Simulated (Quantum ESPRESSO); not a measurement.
# Band extrema and thermoelectric coefficients of AlP, part 4 of 6

Wanted: the gap, valleys, effective masses and constant-relaxation-time transport of AlP.

Quantum ESPRESSO 7.5; DFT LDA, scalar-relativistic, plane waves, PseudoDojo norm-conserving pseudopotentials.

So far, gap on the ground-state mesh (eV): step 2 (a first look on a coarse mesh) 1.81; step 3 (relaxation) 1.83. The relaxed cell has a = 3.830, c = 6.290 Å (conventional setting).

## (5) Bands over the whole zone

A mesh of 18×18×10 points at fixed density shows where the extrema lie and feeds the interpolation.

File nscf.in:

```
&control
  verbosity = 'high'
   calculation = 'nscf'
   prefix = 'x'
   outdir = './tmp'
   pseudo_dir = './pseudo'
/
&system
  nbnd = 18
   ibrav = 0
   nat = 4
   ntyp = 2
   ecutwfc = 48.0
   occupations = 'fixed'
/
&electrons
  diago_full_acc = .true.
  diago_thr_init = 1.0d-9
   conv_thr = 1.0d-12
   mixing_beta = 0.7
   electron_maxstep = 100
/
ATOMIC_SPECIES
 Al     26.9815  Al.upf
 P      30.9738  P.upf
CELL_PARAMETERS angstrom
     3.829680231    0.000000000    0.000000000
    -1.914840115    3.316600368    0.000000000
     0.000000000    0.000000000    6.289820807
ATOMIC_POSITIONS crystal
 Al     0.333333333   0.666666667   0.000130265
 Al     0.666666667   0.333333333   0.500130265
 P      0.333333333   0.666666667   0.374869735
 P      0.666666667   0.333333333   0.874869735
K_POINTS automatic
 18 18 10 0 0 0
```

Started as:

```console
OMP_NUM_THREADS=1 mpirun -n 4 pw.x -nk 4 -in nscf.in > nscf.out
```

What it wrote:

```text
[banner, memory and clock lines left out]
Program PWSCF v.7.5

     Atomic positions and unit cell read from directory:
     ./tmp/x.save/

     Message from routine setup:
     using ibrav=0 with symmetry is DISCOURAGED, use correct ibrav instead

     G-vector sticks info

     bravais-lattice index     =            0
     lattice parameter (alat)  =       7.2370  a.u.
     unit-cell volume          =     539.1263 (a.u.)^3
     number of atoms/cell      =            4
     number of atomic types    =            2
     number of electrons       =        16.00
     number of Kohn-Sham states=           18
     kinetic-energy cutoff     =      48.0000  Ry
     charge density cutoff     =     192.0000  Ry
     Exchange-correlation= SLA  PW   NOGX NOGC
                           (   1   4   0   0   0   0   0)

     celldm(1)=   7.237047  celldm(2)=   0.000000  celldm(3)=   0.000000
     celldm(4)=   0.000000  celldm(5)=   0.000000  celldm(6)=   0.000000

     crystal axes: (cart. coord. in units of alat)
               a(1) = (   1.000000   0.000000   0.000000 )
               a(2) = (  -0.500000   0.866025   0.000000 )
               a(3) = (   0.000000   0.000000   1.642388 )

     reciprocal axes: (cart. coord. in units 2 pi/alat)
               b(1) = (  1.000000  0.577350 -0.000000 )
               b(2) = (  0.000000  1.154701  0.000000 )
               b(3) = (  0.000000 -0.000000  0.608870 )

     PseudoPot. # 1 for Al read from file:
     ./pseudo/Al.upf
     Pseudo is Norm-conserving + core correction, Zval =  3.0
     Using radial grid of 1854 points,  6 beta functions with:
                l(1) =   0
                l(2) =   0
                l(3) =   1
                l(4) =   1
                l(5) =   2
                l(6) =   2

     PseudoPot. # 2 for P  read from file:
     ./pseudo/P.upf
     Pseudo is Norm-conserving + core correction, Zval =  5.0
     Using radial grid of 1298 points,  6 beta functions with:
                l(1) =   0
                l(2) =   0
                l(3) =   1
                l(4) =   1
                l(5) =   2
                l(6) =   2

     atomic species   valence    mass     pseudopotential
     Al                3.00    26.98150     Al( 1.00)
     P                 5.00    30.97380     P ( 1.00)

     12 Sym. Ops. (no inversion) found ( 6 have fractional translation)

   Cartesian axes

     site n.     atom                  positions (alat units)
         1        Al     tau(   1) = (  -0.0000000   0.5773503   0.0002139  )
         2        Al     tau(   2) = (   0.5000000   0.2886751   0.8214079  )
         3        P      tau(   3) = (  -0.0000000   0.5773503   0.6156815  )
         4        P      tau(   4) = (   0.5000000   0.2886751   1.4368755  )

   Crystallographic axes

     site n.     atom                  positions (cryst. coord.)
         1        Al     tau(   1) = (  0.3333333  0.6666667  0.0001303  )
         2        Al     tau(   2) = (  0.6666667  0.3333333  0.5001303  )
         3        P      tau(   3) = (  0.3333333  0.6666667  0.3748697  )
         4        P      tau(   4) = (  0.6666667  0.3333333  0.8748697  )

     number of k points=   222
                       cart. coord. in units 2pi/alat
        k(    1) = (   0.0000000   0.0000000   0.0000000), wk =   0.0006173
        k(    2) = (   0.0000000   0.0000000   0.0608870), wk =   0.0012346
        k(    3) = (   0.0000000   0.0000000   0.1217739), wk =   0.0012346
        k(    4) = (   0.0000000   0.0000000   0.1826609), wk =   0.0012346
        k(    5) = (   0.0000000   0.0000000   0.2435478), wk =   0.0012346
        k(    6) = (   0.0000000   0.0000000  -0.3044348), wk =   0.0006173
        [...]

                       cryst. coord.
        k(    1) = (   0.0000000   0.0000000   0.0000000), wk =   0.0006173
        k(    2) = (   0.0000000   0.0000000   0.1000000), wk =   0.0012346
        k(    3) = (   0.0000000   0.0000000   0.2000000), wk =   0.0012346
        k(    4) = (   0.0000000   0.0000000   0.3000000), wk =   0.0012346
        k(    5) = (   0.0000000   0.0000000   0.4000000), wk =   0.0012346
        k(    6) = (   0.0000000   0.0000000  -0.5000000), wk =   0.0006173
        [...]

     Dense  grid:    24185 G-vectors     FFT dimensions: (  32,  32,  54)

     Dynamical RAM for                 wfc:       0.83 MB

     Dynamical RAM for     wfc (w. buffer):       0.83 MB

     Dynamical RAM for           str. fact:       0.74 MB

     Dynamical RAM for           local pot:       0.00 MB

     Dynamical RAM for          nlocal pot:       3.33 MB

     Dynamical RAM for                qrad:       2.23 MB

     Dynamical RAM for          rho,v,vnew:       2.37 MB

     Dynamical RAM for           G-vectors:       1.57 MB

     Dynamical RAM for          h,s,v(r/c):       0.06 MB

     Dynamical RAM for          <psi|beta>:       0.02 MB

     Dynamical RAM for                 psi:       1.66 MB

     Dynamical RAM for                hpsi:       1.66 MB

     Dynamical RAM for      wfcinit/wfcrot:       1.67 MB

     The potential is recalculated from file :
     ./tmp/x.save/charge-density

     Starting wfcs are   16 randomized atomic wfcs +    2 random wfcs

     Band Structure Calculation
     Davidson diagonalization with overlap

     Computing kpt #:     1  of    56 on this pool

     Computing kpt #:     2  of    56 on this pool

     Computing kpt #:     3  of    56 on this pool

     Computing kpt #:     4  of    56 on this pool

     Computing kpt #:     5  of    56 on this pool

     Computing kpt #:     6  of    56 on this pool

     Computing kpt #:     7  of    56 on this pool

     Computing kpt #:     8  of    56 on this pool

     Computing kpt #:     9  of    56 on this pool

     Computing kpt #:    10  of    56 on this pool

     Computing kpt #:    11  of    56 on this pool

     Computing kpt #:    12  of    56 on this pool

     Computing kpt #:    13  of    56 on this pool

     Computing kpt #:    14  of    56 on this pool

     Computing kpt #:    15  of    56 on this pool

     Computing kpt #:    16  of    56 on this pool

[...]
Computing kpt #:    49  of    56 on this pool

     Computing kpt #:    50  of    56 on this pool

     Computing kpt #:    51  of    56 on this pool

     Computing kpt #:    52  of    56 on this pool

     Computing kpt #:    53  of    56 on this pool

     Computing kpt #:    54  of    56 on this pool

     Computing kpt #:    55  of    56 on this pool

     Computing kpt #:    56  of    56 on this pool

     ethr =  1.00E-09,  avg # of iterations = 46.0

     End of band structure calculation

          k = 0.0000 0.0000 0.0000 (  3009 PWs)   bands (ev):

    -6.6171  -4.8783  -0.6619   4.1687   4.1687   4.9972   5.1218   5.1218
     7.4686   8.3797   9.2982   9.2982   9.7942  10.8868  10.8868  12.2668
    12.2668  14.1319

          k = 0.0000 0.0000 0.0609 (  3009 PWs)   bands (ev):

    -6.5885  -4.9506  -0.5340   4.1880   4.1880   4.7347   5.0931   5.0931
     7.5038   8.6126   9.3133   9.3133   9.7350  10.8083  10.8083  12.3716
    12.3716  14.1564

          k = 0.0000 0.0000 0.1218 (  2978 PWs)   bands (ev):

    -6.5034  -5.1419  -0.1765   4.1108   4.2448   4.2448   5.0118   5.0118
     7.6086   9.0032   9.3640   9.3640   9.7335  10.6048  10.6048  12.6742
    12.6742  13.8948

          k = 0.0000 0.0000 0.1827 (  2978 PWs)   bands (ev):

    -6.3639  -5.3996   0.3554   3.3418   4.3361   4.3361   4.8908   4.8908
     7.7803   8.9187   9.4615   9.4615  10.2722  10.3396  10.3396  13.1445
    13.1445  13.2876

     [... levels at further points cut ...]
          k = 0.3333 0.5774-0.3044 (  3042 PWs)   bands (ev):

    -4.3234  -4.3234  -0.2604  -0.2604   1.5293   1.5293   3.8495   3.8495
     8.1365   8.1365   9.7145   9.7145  12.1907  12.1907  12.5239  12.5239
    13.6495  13.6495

     highest occupied, lowest unoccupied level (ev):     5.1218    6.9103

     XML data file, pseudopotentials, collected wavefunctions
```

Run time: 38 s. Hardware: 4 MPI ranks of Arm Neoverse V1, shared host; peak memory 0.08 GiB; 2.5 min of CPU time.

This step gave:

* gap on the band mesh: 1.789 eV

## (6) Bands along a path

Eigenvalues along a path through the zone show the dispersion between the points of the mesh.

A path through the symmetry points, for the eye.

bands.in, as its differences from nscf.in of step 5:

```diff
@@ -2,3 +2,3 @@
   verbosity = 'high'
-   calculation = 'nscf'
+   calculation = 'bands'
    prefix = 'x'
@@ -34,3 +34,12 @@
  P      0.666666667   0.333333333   0.874869735
-K_POINTS automatic
- 18 18 10 0 0 0
+K_POINTS crystal
+ 75
+   0.000000000  0.000000000  0.000000000 1
+   0.062500000  0.000000000  0.000000000 1
+   0.125000000  0.000000000  0.000000000 1
+   0.187500000  0.000000000  0.000000000 1
+   0.250000000  0.000000000  0.000000000 1
+   0.312500000  0.000000000  0.000000000 1
+   0.375000000  0.000000000  0.000000000 1
+   0.437500000  0.000000000  0.000000000 1
+      [... 67 more points cut here ...]
```

Started as:

```console
OMP_NUM_THREADS=1 mpirun -n 4 pw.x -nk 4 -in bands.in > bands.out
```

What it wrote:

```text
[banner, memory and clock lines left out]
Program PWSCF v.7.5

     Atomic positions and unit cell read from directory:
     ./tmp/x.save/

     Message from routine setup:
     using ibrav=0 with symmetry is DISCOURAGED, use correct ibrav instead

     G-vector sticks info

     bravais-lattice index     =            0
     lattice parameter (alat)  =       7.2370  a.u.
     unit-cell volume          =     539.1263 (a.u.)^3
     number of atoms/cell      =            4
     number of atomic types    =            2
     number of electrons       =        16.00
     number of Kohn-Sham states=           18
     kinetic-energy cutoff     =      48.0000  Ry
     charge density cutoff     =     192.0000  Ry
     Exchange-correlation= SLA  PW   NOGX NOGC
                           (   1   4   0   0   0   0   0)

     celldm(1)=   7.237047  celldm(2)=   0.000000  celldm(3)=   0.000000
     celldm(4)=   0.000000  celldm(5)=   0.000000  celldm(6)=   0.000000

     crystal axes: (cart. coord. in units of alat)
               a(1) = (   1.000000   0.000000   0.000000 )
               a(2) = (  -0.500000   0.866025   0.000000 )
               a(3) = (   0.000000   0.000000   1.642388 )

     reciprocal axes: (cart. coord. in units 2 pi/alat)
               b(1) = (  1.000000  0.577350 -0.000000 )
               b(2) = (  0.000000  1.154701  0.000000 )
               b(3) = (  0.000000 -0.000000  0.608870 )

     PseudoPot. # 1 for Al read from file:
     ./pseudo/Al.upf
     Pseudo is Norm-conserving + core correction, Zval =  3.0
     Using radial grid of 1854 points,  6 beta functions with:
                l(1) =   0
                l(2) =   0
                l(3) =   1
                l(4) =   1
                l(5) =   2
                l(6) =   2

     PseudoPot. # 2 for P  read from file:
     ./pseudo/P.upf
     Pseudo is Norm-conserving + core correction, Zval =  5.0
     Using radial grid of 1298 points,  6 beta functions with:
                l(1) =   0
                l(2) =   0
                l(3) =   1
                l(4) =   1
                l(5) =   2
                l(6) =   2

     atomic species   valence    mass     pseudopotential
     Al                3.00    26.98150     Al( 1.00)
     P                 5.00    30.97380     P ( 1.00)

     12 Sym. Ops. (no inversion) found ( 6 have fractional translation)

   Cartesian axes

     site n.     atom                  positions (alat units)
         1        Al     tau(   1) = (  -0.0000000   0.5773503   0.0002139  )
         2        Al     tau(   2) = (   0.5000000   0.2886751   0.8214079  )
         3        P      tau(   3) = (  -0.0000000   0.5773503   0.6156815  )
         4        P      tau(   4) = (   0.5000000   0.2886751   1.4368755  )

   Crystallographic axes

     site n.     atom                  positions (cryst. coord.)
         1        Al     tau(   1) = (  0.3333333  0.6666667  0.0001303  )
         2        Al     tau(   2) = (  0.6666667  0.3333333  0.5001303  )
         3        P      tau(   3) = (  0.3333333  0.6666667  0.3748697  )
         4        P      tau(   4) = (  0.6666667  0.3333333  0.8748697  )

     number of k points=    75
                       cart. coord. in units 2pi/alat
        k(    1) = (   0.0000000   0.0000000   0.0000000), wk =   0.0266667
        k(    2) = (   0.0625000   0.0360844   0.0000000), wk =   0.0266667
        k(    3) = (   0.1250000   0.0721688   0.0000000), wk =   0.0266667
        k(    4) = (   0.1875000   0.1082532   0.0000000), wk =   0.0266667
        k(    5) = (   0.2500000   0.1443376   0.0000000), wk =   0.0266667
        k(    6) = (   0.3125000   0.1804220   0.0000000), wk =   0.0266667
        [...]

                       cryst. coord.
        k(    1) = (   0.0000000   0.0000000   0.0000000), wk =   0.0266667
        k(    2) = (   0.0625000  -0.0000000   0.0000000), wk =   0.0266667
        k(    3) = (   0.1250000  -0.0000000   0.0000000), wk =   0.0266667
        k(    4) = (   0.1875000  -0.0000000   0.0000000), wk =   0.0266667
        k(    5) = (   0.2500000  -0.0000000   0.0000000), wk =   0.0266667
        k(    6) = (   0.3125000   0.0000000   0.0000000), wk =   0.0266667
        [...]

     Dense  grid:    24185 G-vectors     FFT dimensions: (  32,  32,  54)

     Dynamical RAM for                 wfc:       0.83 MB

     Dynamical RAM for     wfc (w. buffer):       0.83 MB

     Dynamical RAM for           str. fact:       0.74 MB

     Dynamical RAM for           local pot:       0.00 MB

     Dynamical RAM for          nlocal pot:       3.33 MB

     Dynamical RAM for                qrad:       2.23 MB

     Dynamical RAM for          rho,v,vnew:       2.37 MB

     Dynamical RAM for           G-vectors:       1.57 MB

     Dynamical RAM for          h,s,v(r/c):       0.06 MB

     Dynamical RAM for          <psi|beta>:       0.02 MB

     Dynamical RAM for                 psi:       1.66 MB

     Dynamical RAM for                hpsi:       1.66 MB

     Dynamical RAM for      wfcinit/wfcrot:       1.67 MB

     The potential is recalculated from file :
     ./tmp/x.save/charge-density

     Starting wfcs are   16 randomized atomic wfcs +    2 random wfcs

     Band Structure Calculation
     Davidson diagonalization with overlap

     Computing kpt #:     1  of    19 on this pool

     Computing kpt #:     2  of    19 on this pool

     Computing kpt #:     3  of    19 on this pool

     Computing kpt #:     4  of    19 on this pool

     Computing kpt #:     5  of    19 on this pool

     Computing kpt #:     6  of    19 on this pool

     Computing kpt #:     7  of    19 on this pool

     Computing kpt #:     8  of    19 on this pool

     Computing kpt #:     9  of    19 on this pool

     Computing kpt #:    10  of    19 on this pool

     Computing kpt #:    11  of    19 on this pool

     Computing kpt #:    12  of    19 on this pool

     Computing kpt #:    13  of    19 on this pool

     Computing kpt #:    14  of    19 on this pool

     Computing kpt #:    15  of    19 on this pool

     Computing kpt #:    16  of    19 on this pool

     Computing kpt #:    17  of    19 on this pool

     Computing kpt #:    18  of    19 on this pool

     Computing kpt #:    19  of    19 on this pool

     ethr =  1.00E-09,  avg # of iterations = 49.6

     End of band structure calculation

          k = 0.0000 0.0000 0.0000 (  3009 PWs)   bands (ev):

    -6.6171  -4.8783  -0.6619   4.1687   4.1687   4.9972   5.1218   5.1218
     7.4686   8.3797   9.2982   9.2982   9.7942  10.8868  10.8868  12.2668
    12.2668  14.1319

          k = 0.0625 0.0361 0.0000 (  2997 PWs)   bands (ev):

    -6.5775  -4.8479  -0.6262   3.8491   4.0907   4.8349   4.9691   5.0891
     7.7467   8.5771   9.2168   9.3998   9.9086  10.8380  11.0357  11.9387
    12.1671  13.8838

          k = 0.1250 0.0722 0.0000 (  3014 PWs)   bands (ev):

    -6.4598  -4.7595  -0.5222   3.1407   3.8928   4.1834   4.8558   4.9892
     8.1222   8.9250   9.2784   9.6660  10.0704  10.9221  11.3328  11.4483
    12.0015  13.3177

          k = 0.1875 0.1083 0.0000 (  3018 PWs)   bands (ev):

    -6.2680  -4.6230  -0.3623   2.3443   3.3980   3.6421   4.6562   4.8349
     7.9781   9.1786   9.7929   9.9549   9.9709  10.7928  11.6614  11.8881
    12.1988  12.9379

     [... levels at further points cut ...]
          k = 0.3333 0.5774 0.0000 (  3012 PWs)   bands (ev):

    -4.3805  -4.3805   0.3943   0.3943   0.8550   2.4212   2.4212   2.5876
     7.1570  11.2081  11.2549  11.2549  11.6048  11.6048  12.7829  12.7829
    13.3136  14.3057

     XML data file, pseudopotentials, collected wavefunctions
```

Run time: 14 s. Hardware: 4 MPI ranks; peak memory 0.08 GiB; 54 s of CPU time.

Electronic bands along the path, in eV, zero at the Fermi or highest occupied level of the dense run; v1 is the highest filled band, c1 the lowest empty one:

| point | v4 | v3 | v2 | v1 | c1 | c2 | c3 | c4 |
| --- | --- | --- | --- | --- | --- | --- | --- | --- |
| Γ | -0.95 | -0.12 | 0.00 | 0.00 | 2.35 | 3.26 | 4.18 | 4.18 |
| halfway | -2.52 | -1.73 | -0.76 | -0.46 | 2.53 | 4.08 | 4.39 | 4.95 |
| M | -3.64 | -2.25 | -2.14 | -0.88 | 1.79 | 3.28 | 3.92 | 4.66 |
| halfway | -3.64 | -3.04 | -2.23 | -1.80 | 2.61 | 3.45 | 5.13 | 5.34 |
| K | -4.27 | -2.70 | -2.70 | -2.53 | 2.04 | 6.09 | 6.13 | 6.13 |
| halfway | -3.08 | -2.19 | -1.03 | -0.92 | 3.62 | 3.95 | 4.54 | 4.70 |
| Γ | -0.95 | -0.12 | 0.00 | 0.00 | 2.35 | 3.26 | 4.18 | 4.18 |
| halfway | -0.83 | -0.83 | -0.17 | -0.17 | 2.56 | 3.90 | 4.29 | 4.29 |
| A | -0.53 | -0.53 | -0.53 | -0.53 | 3.18 | 3.18 | 4.70 | 4.70 |
| halfway | -2.03 | -2.03 | -1.20 | -1.20 | 2.93 | 2.93 | 4.73 | 4.73 |
| L | -1.71 | -1.71 | -1.68 | -1.68 | 2.18 | 2.18 | 3.17 | 3.17 |
| halfway | -2.84 | -2.84 | -1.40 | -1.40 | 2.77 | 2.77 | 4.21 | 4.21 |
| H | -3.59 | -3.59 | -1.27 | -1.27 | 3.02 | 3.02 | 4.59 | 4.59 |
| halfway | -2.03 | -2.03 | -1.72 | -1.72 | 3.58 | 3.58 | 4.89 | 4.89 |
| A | -0.53 | -0.53 | -0.53 | -0.53 | 3.18 | 3.18 | 4.70 | 4.70 |
| jump to L | -1.71 | -1.71 | -1.68 | -1.68 | 2.18 | 2.18 | 3.17 | 3.17 |
| halfway | -2.92 | -2.10 | -1.60 | -1.15 | 2.01 | 2.20 | 4.00 | 4.62 |
| M | -3.64 | -2.25 | -2.14 | -0.88 | 1.79 | 3.28 | 3.92 | 4.66 |
| jump to H | -3.59 | -3.59 | -1.27 | -1.27 | 3.02 | 3.02 | 4.59 | 4.59 |
| halfway | -4.09 | -2.92 | -1.99 | -1.99 | 2.82 | 4.17 | 4.17 | 5.98 |
| K | -4.27 | -2.70 | -2.70 | -2.53 | 2.04 | 6.09 | 6.13 | 6.13 |

The path shows an indirect gap of 1.79 eV (valence top at Γ, conduction bottom at M). The least direct gap is 2.35 eV.

[end of part 4 of 6]

[Launcher and loader lines and one remark on files are left out of these logs.]

[Logs are printed without paths, hosts, clocks, repeated set-up lines and the standing remarks that a program may print on its own settings, such as how far it seeks lower states.]

[Hosts, paths, dates, database ids (printed as entryN), source tags and the programs' standing remarks are cut or masked in the printed files.]
